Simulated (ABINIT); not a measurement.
**Quasiparticle gap of K2Te (Fm-3m) in ABINIT**

Wanted: ground state, empty states, screening and self-energy for K2Te (Fm-3m).

Method: LDA and many-body steps on it, plane waves, in ABINIT 10.8.3.

This is a report of a sequence of runs, with most program output left out.

The database entry behind the starting cell differs from later determinations by our own check (0.1 to 0.3 % short, probably kX units), so it need not match the best structure at ambient conditions.

**1. Set-up**

The structure is cubic, space group Fm-3m (No. 225). The conventional cell has a = 8.152 Å, b = 8.152 Å, c = 8.152 Å, α = 90.00°, β = 90.00°, γ = 90.00°. Nearest to K lie 4 Te at 3.53 Å. Te has 8 K at 3.53 Å nearest. Farther neighbours and most contacts between anions are not listed.

The cell and positions come from the Crystallography Open Database and are kept as given unless a step says otherwise. Spin-orbit coupling is left out unless a step names it.

**2. Ground state**

This step: ABINIT 10.8.3; DFT, LDA, plane waves, norm-conserving pseudopotentials.

The ground-state density comes first.

Contents of run.abi:

```
acell 3*1.0 Angstrom
rprim 
  0.000000000000 4.076000000000 4.076000000000
  4.076000000000 0.000000000000 4.076000000000
  4.076000000000 4.076000000000 0.000000000000
ntypat 2
znucl 19 52
natom 3
typat 1 1 2
xred 
  0.250000000000 0.250000000000 0.250000000000
  0.750000000000 0.750000000000 0.750000000000
  0.000000000000 0.000000000000 0.000000000000
pp_dirpath "pseudos"
pseudos "K.upf, Te.upf"
ecut 39
ngkpt 4 4 4
nshiftk 1
shiftk 0 0 0
kptopt 1
chksymbreak 0
nband 26
occopt 1
tolvrs 1e-10
nstep 60
prtwf 0
optforces 0
optstress 0
indata_prefix "in"
outdata_prefix "out"
tmpdata_prefix "tmp"
```

On the command line:

```bash
> OMP_NUM_THREADS=1 mpirun -n 8 abinit run.abi > log
```

Run time: 17 s. Hardware: 8 MPI ranks of Arm Neoverse V1, shared host; peak memory 1 GiB.

This step gave:

```
total energy               : -9276.5967 eV
gap                        : 1.962 eV
k of the valence top       : 0.5, 0, 0
k of the conduction bottom : 0, 0, 0
least direct gap           : 2.020 eV
```

The gap is indirect, with the least direct gap 0.06 eV higher.

**3. Bands along the symmetry lines**

Levels along a band path, at the cheap level, show where the edges lie and whether the meshes to come will hold them.

Contents of run.abi:

```
acell 3*1.0 Angstrom
rprim 
  0.000000000000 4.076000000000 4.076000000000
  4.076000000000 0.000000000000 4.076000000000
  4.076000000000 4.076000000000 0.000000000000
ntypat 2
znucl 19 52
natom 3
typat 1 1 2
xred 
  0.250000000000 0.250000000000 0.250000000000
  0.750000000000 0.750000000000 0.750000000000
  0.000000000000 0.000000000000 0.000000000000
pp_dirpath "pseudos"
pseudos "K.upf, Te.upf"
ecut 39
iscf -2
irdden 1
kptopt 0
nkpt 50
kpt 
  0.00000000 0.00000000 0.00000000
  0.06250000 0.00000000 0.06250000
  0.12500000 0.00000000 0.12500000
  0.18750000 0.00000000 0.18750000
  0.25000000 0.00000000 0.25000000
  0.31250000 0.00000000 0.31250000
  0.37500000 0.00000000 0.37500000
  0.43750000 0.00000000 0.43750000
  0.50000000 0.00000000 0.50000000
  0.51562500 0.03125000 0.51562500
  0.53125000 0.06250000 0.53125000
  0.54687500 0.09375000 0.54687500
  0.56250000 0.12500000 0.56250000
  0.57812500 0.15625000 0.57812500
  0.59375000 0.18750000 0.59375000
  0.60937500 0.21875000 0.60937500
  0.62500000 0.25000000 0.62500000
  0.37500000 0.37500000 0.75000000
  0.32812500 0.32812500 0.65625000
  0.28125000 0.28125000 0.56250000
  0.23437500 0.23437500 0.46875000
  0.18750000 0.18750000 0.37500000
  0.14062500 0.14062500 0.28125000
  0.09375000 0.09375000 0.18750000
  0.04687500 0.04687500 0.09375000
  0.00000000 0.00000000 0.00000000
  0.06250000 0.06250000 0.06250000
  0.12500000 0.12500000 0.12500000
  0.18750000 0.18750000 0.18750000
  0.25000000 0.25000000 0.25000000
  0.31250000 0.31250000 0.31250000
  0.37500000 0.37500000 0.37500000
  0.43750000 0.43750000 0.43750000
  0.50000000 0.50000000 0.50000000
  0.50000000 0.46875000 0.53125000
  0.50000000 0.43750000 0.56250000
  0.50000000 0.40625000 0.59375000
  0.50000000 0.37500000 0.62500000
  0.50000000 0.34375000 0.65625000
  0.50000000 0.31250000 0.68750000
  0.50000000 0.28125000 0.71875000
  0.50000000 0.25000000 0.75000000
  0.50000000 0.21875000 0.71875000
  0.50000000 0.18750000 0.68750000
  0.50000000 0.15625000 0.65625000
  0.50000000 0.12500000 0.62500000
  0.50000000 0.09375000 0.59375000
  0.50000000 0.06250000 0.56250000
  0.50000000 0.03125000 0.53125000
  0.50000000 0.00000000 0.50000000
istwfk *1
nband 28
nbdbuf 2
tolwfr 1e-08
nstep 40
prtwf 0
prtvol 0
indata_prefix "in"
outdata_prefix "out"
tmpdata_prefix "tmp"
```

Wall time 53 s (8 MPI ranks); peak memory 0.9 GiB.

This step gave:

```yaml
gap: 1.962 eV
k_of_the_valence_top: 0.2812, 0.2812, 0.5625
k_of_the_conduction_bottom: 0, 0, 0
least_direct_gap: 2.020 eV
```

The gap is 1.962 eV, as in the run before at this level.

The electronic bands at the labelled points (eV, zero at the top of the highest filled band):

```tsv
point	band 18	band 19	band 20	band 21	band 22	band 23	band 24	band 25
Γ	-8.64	-0.06	-0.06	-0.06	1.96	4.85	4.85	6.39
halfway	-8.55	-0.57	-0.04	-0.04	3.21	4.35	5.02	5.25
X	-8.47	-0.82	-0.02	-0.02	2.98	4.14	5.85	6.22
halfway	-8.47	-0.77	-0.10	-0.02	3.06	4.24	5.85	5.96
U	-8.47	-0.63	-0.29	-0.01	3.28	4.44	5.59	5.69
jump to K	-8.47	-0.63	-0.29	-0.01	3.28	4.44	5.59	5.69
halfway	-8.55	-0.54	-0.12	-0.01	3.36	4.61	4.77	5.44
Γ	-8.64	-0.06	-0.06	-0.06	1.96	4.85	4.85	6.39
halfway	-8.57	-0.50	-0.03	-0.03	2.98	4.83	4.83	5.53
L	-8.50	-0.75	0.00	0.00	3.79	4.49	4.87	4.87
halfway	-8.49	-0.62	-0.25	-0.01	3.69	4.37	5.12	5.19
W	-8.47	-0.46	-0.46	-0.05	3.29	4.90	4.90	5.48
halfway	-8.47	-0.72	-0.16	-0.04	3.12	4.35	5.59	5.91
X	-8.47	-0.82	-0.02	-0.02	2.98	4.14	5.85	6.22
```

**4. Empty states on the mesh, 2×2×2 mesh, 82 bands**

The sums over transitions need many empty states on a uniform mesh; this step solves for them.

Contents of run.abi:

```
acell 3*1.0 Angstrom
rprim 
  0.000000000000 4.076000000000 4.076000000000
  4.076000000000 0.000000000000 4.076000000000
  4.076000000000 4.076000000000 0.000000000000
ntypat 2
znucl 19 52
natom 3
typat 1 1 2
xred 
  0.250000000000 0.250000000000 0.250000000000
  0.750000000000 0.750000000000 0.750000000000
  0.000000000000 0.000000000000 0.000000000000
pp_dirpath "pseudos"
pseudos "K.upf, Te.upf"
ecut 39
ngkpt 2 2 2
nshiftk 1
shiftk 0 0 0
kptopt 1
chksymbreak 0
iscf -2
irdden 1
istwfk *1
nband 82
nbdbuf 6
tolwfr 1e-09
nstep 60
prtvol 0
indata_prefix "in"
outdata_prefix "out"
tmpdata_prefix "tmp"
```

On the command line:

```bash
> OMP_NUM_THREADS=2 mpirun -n 3 abinit run.abi > log
```

The job ended after 18 s (3 MPI ranks; peak memory 0.33 GiB).

Numbers from this step:

```
gap                                                           : 1.962 eV
k of the valence top                                          : 0.5, 0, 0
k of the conduction bottom                                    : 0, 0, 0
least direct gap                                              : 2.020 eV
k points computed                                             : 3
lowest point of the top converged band, above the valence top : 27.09 eV
```

On this mesh the gap is 1.962 eV.

**5. Screening, 2×2×2 mesh, 76 bands, screening to 87.1 eV**

The RPA dielectric matrix is built and inverted for each q.

This step: RPA screening on LDA, plane waves, norm-conserving pseudopotentials.

run.abi: that of step 4 with these lines changed.

```diff
@@ -21,10 +21,11 @@
 chksymbreak 0
-iscf -2
-irdden 1
 istwfk *1
-nband 82
-nbdbuf 6
-tolwfr 1e-09
-nstep 60
-prtvol 0
+occopt 1
+irdwfk 1
+optdriver 3
+nband 76
+ecuteps 3.2
+inclvkb 2
+awtr 1
+symchi 1
 indata_prefix "in"
```

On the command line:

```bash
> OMP_NUM_THREADS=1 mpirun -n 8 abinit run.abi > log
```

It took 7.3 s on 8 MPI ranks; peak memory 1.9 GiB.

This step gave:

* ε∞ with local fields, on this mesh, along the program's q direction: 4.787
* the same without local fields: 5.984
* plasma frequency: 20.68 eV
* plane waves in the screening matrix: 259

Local fields lower ε∞ by 20 %. On a Γ-centred mesh this coarse the value itself is usually too large, while a short band sum pulls it down.

**6. Self-energy, 2×2×2 mesh, 76 bands, screening to 87.1 eV**

The self-energy is evaluated for the states that the input lists, and the levels follow from it, in one-shot runs by the linearised quasiparticle equation.

This step: G0W0 on LDA, plane waves, norm-conserving pseudopotentials.

run.abi: that of step 5 with these lines changed.

```diff
@@ -24,8 +24,17 @@
 irdwfk 1
-optdriver 3
+optdriver 4
 nband 76
+gwcalctyp 0
+ecutsigx 39
+symsigma 1
+nkptgw 2
+kptgw 
+  0.5000000000 0.0000000000 0.0000000000
+  0.0000000000 0.0000000000 0.0000000000
+bdgw 
+  20 23
+  19 24
 ecuteps 3.2
-inclvkb 2
-awtr 1
-symchi 1
+irdscr 1
+ppmodel 1
 indata_prefix "in"
```

Run time: 5.5 s. Hardware: 8 MPI ranks; peak memory 1.7 GiB; 43 s of CPU time.

Numbers from this step:

- G0W0 gap on the points computed: 3.124 eV
- starting gap on the mesh: 1.962 eV
- k of the valence top: 0.5, 0, 0
- k of the conduction bottom: 0, 0, 0
- Z at the valence top: 0.796
- Z at the conduction bottom: 0.831
- least direct G0W0 gap on the computed points: 3.175 eV

The gap on the mesh goes from 1.96 eV to 3.12 eV, a correction of +1.16 eV.

Limits: finite bands, cutoff and mesh; no spin-orbit coupling; coarse k mesh. v1 is the top filled band, c1 the lowest empty one. Levels before and after the correction, in eV, zero at the valence-band top of each column:

```tsv
	conduction bottom	valence top
Kohn-Sham	1.96	0.00
G0W0	3.12	0.00
```

```tsv
	level	energy (eV)
Kohn-Sham	(0.5 0 0) v2-v1	0.000
Kohn-Sham	(0.5 0 0) c1	3.786
Kohn-Sham	(0.5 0 0) c2	4.492
Kohn-Sham	Γ v3-v1	-0.059
Kohn-Sham	Γ c1	1.962
Kohn-Sham	Γ c2-c3	4.854
G0W0	(0.5 0 0) v2-v1	0.000
G0W0	(0.5 0 0) c1	5.131
G0W0	(0.5 0 0) c2	5.660
G0W0	Γ v3-v1	-0.051
G0W0	Γ c1	3.124
G0W0	Γ c2-c3	6.720
```

**7. Where the time went**

Times are wall times on the hardware named with each run, good to a factor of about two.

```tsv
step	time	share	memory (GiB)
ground state	17 s	17 %	1
bands along the symmetry lines	53 s	52 %	0.9
empty states on the mesh	18 s	18 %	0.33
screening	7.3 s	7 %	1.9
self-energy	5.5 s	5 %	1.7
```

**8. Results**

| Quantity | Value |
| --- | --- |
| LDA gap | 1.96 eV, indirect |
| G0W0 gap on the mesh | 3.12 eV |
| GW settings | 2×2×2 mesh, 76 bands, screening to 87.1 eV, Godby-Needs plasmon pole |
| known limits | not at the basis limit; no spin-orbit coupling; coarse k mesh |

In words: G0W0 moves the gap on the mesh from 1.96 eV to 3.12 eV (+1.16 eV), with Z of 0.80 and 0.83 at the edges. Local fields lower the RPA ε∞ on this mesh from 5.98 to 4.79; a Γ-centred mesh this coarse tends to raise both, most where the direct gap is narrow, while a short band sum lowers them. Only 2 of the mesh's irreducible points were corrected, so a valley elsewhere could overtake. The dearest step here is «bands along the symmetry lines». Bands and cutoff are finite, so the gap is not at the basis limit. The miss can reach some tenths of an eV and take either sign; the mesh is an error of its own. In the G0W0 run levels were corrected at 2 k points alone, so a gap called «on the mesh» is the least over those, and an edge elsewhere would be missed. The 2×2×2 mesh is coarse for this cell, which bears on the long-range parts of exchange and screening. The many-body steps are scalar-relativistic: spin-orbit coupling is not in them.

[Paths, hosts, dates, memory and timing lines, banners, echoed tables and standing remarks are left out of the program output.]

[Logs are printed without paths, hosts, clocks, repeated set-up lines and the standing remarks that a program may print on its own settings, such as how far it seeks lower states.]

[Runs of the session that timed out or met a known fault of the program may be left out.]

[Hosts, paths, dates, database ids (printed as entryN), source tags and the programs' standing remarks are cut or masked in the printed files.]

[G0W0 gaps are taken among the corrected bands and points alone; a level outside them can change the order at an edge.]

[Where the unnamed code stands beside ABINIT at settings called matched, ABINIT's density can come from a denser mesh and the files from another edition; pairs whose starting gaps differed by over 0.03 eV were left out, so agreement reads better than it is.]
